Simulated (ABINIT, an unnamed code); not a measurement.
## TePb (Fm-3m): Raman and infrared activity

It takes space group Fm-3m (No. 225, cubic). Conventional cell: a = 6.346 Å, b = 6.346 Å, c = 6.346 Å, α = 90.00°, β = 90.00°, γ = 90.00°. Te has 6 Pb at 3.17 Å nearest. Pb has 6 Te at 3.17 Å nearest. Farther neighbours and most contacts between anions are not listed.

```xyz
2
Lattice="0.0000 3.1730 3.1730 3.1730 0.0000 3.1730 3.1730 3.1730 0.0000" Properties=species:S:1:pos:R:3 pbc="T T T"
Te    3.1730    3.1730    3.1730
Pb    0.0000    0.0000    0.0000
```

- method: DFT LDA, scalar-relativistic, plane waves, HGH norm-conserving pseudopotentials
- program: ABINIT 10.8.3
- settings of one run: cutoff 20 Ha, 7×7×7 k-mesh, nonlocal form Legendre, fixed occupations, q point (0, 0, 0), field response on, Raman on, tolvrs 1.00e-10
- notes: The program’s warnings: Pseudopotential file pspxc: 1, not equal TO input ixc: 7 
 and input ival=0 not equal disk file ival=5
. The field response is not converged in its k mesh. ε∞, the Born charges and what follows from them are probably not converged in the k mesh. These are harmonic frequencies at zero temperature: anharmonic shifts and linewidths and thermal expansion are left out. Spin-orbit coupling is left out, which can matter for the heavy elements here. The HGH files keep few electrons and have no core correction, which is cheap but rough for Pb.
- space group after relaxation: Fm-3m
- volume per atom: 31.9 Å³
- highest optical zone-centre mode (no LO-TO term): 33.0 cm⁻¹
- highest mode moved by the LO-TO term (probably not converged in the k mesh): 110.5 cm⁻¹
- mean high-frequency dielectric constant (probably not converged in the k mesh): 36.0
- largest Born charge in size (third of the trace) (probably not converged in the k mesh): 6.44 e
- mean static dielectric constant (probably not converged in the k mesh): 404.3
- imaginary optical modes at the zone centre (no q mesh in this session): none

No mode is Raman active in this structure; the strongest infrared line lies at 33 cm⁻¹. At the LDA level the optical modes of TePb (Fm-3m) at the zone centre (no LO-TO term) lie at 33 cm⁻¹.

Wall times in the study that this comes from, which may hold more runs than are used here (LDA, TePb, 2 atoms), on shared hosts:

| program | run | k-mesh | cutoff | hardware | wall time |
| --- | --- | --- | --- | --- | --- |
| unnamed code | SCF | 6×6×6 | 1120 eV | 2 threads of Arm Neoverse V1 | 2.6 s |
| unnamed code | cell relaxation | 8×8×8 | 1120 eV | 2 threads of Arm Neoverse V1 | 24 s |
| unnamed code | cell relaxation | 10×10×10 | 1120 eV | 2 threads of Arm Neoverse V1 | 16 s |

Each time is that of one step. Some steps read the files of earlier runs, which need not all be listed here.

[Host names and launcher messages were left out of these logs when they were recorded.]

[Logs are printed without paths, hosts, clocks, repeated set-up lines and the standing remarks that a program may print on its own settings, such as how far it seeks lower states.]

[Hosts, paths, dates, database ids (printed as entryN), source tags and the programs' standing remarks are cut or masked in the printed files.]
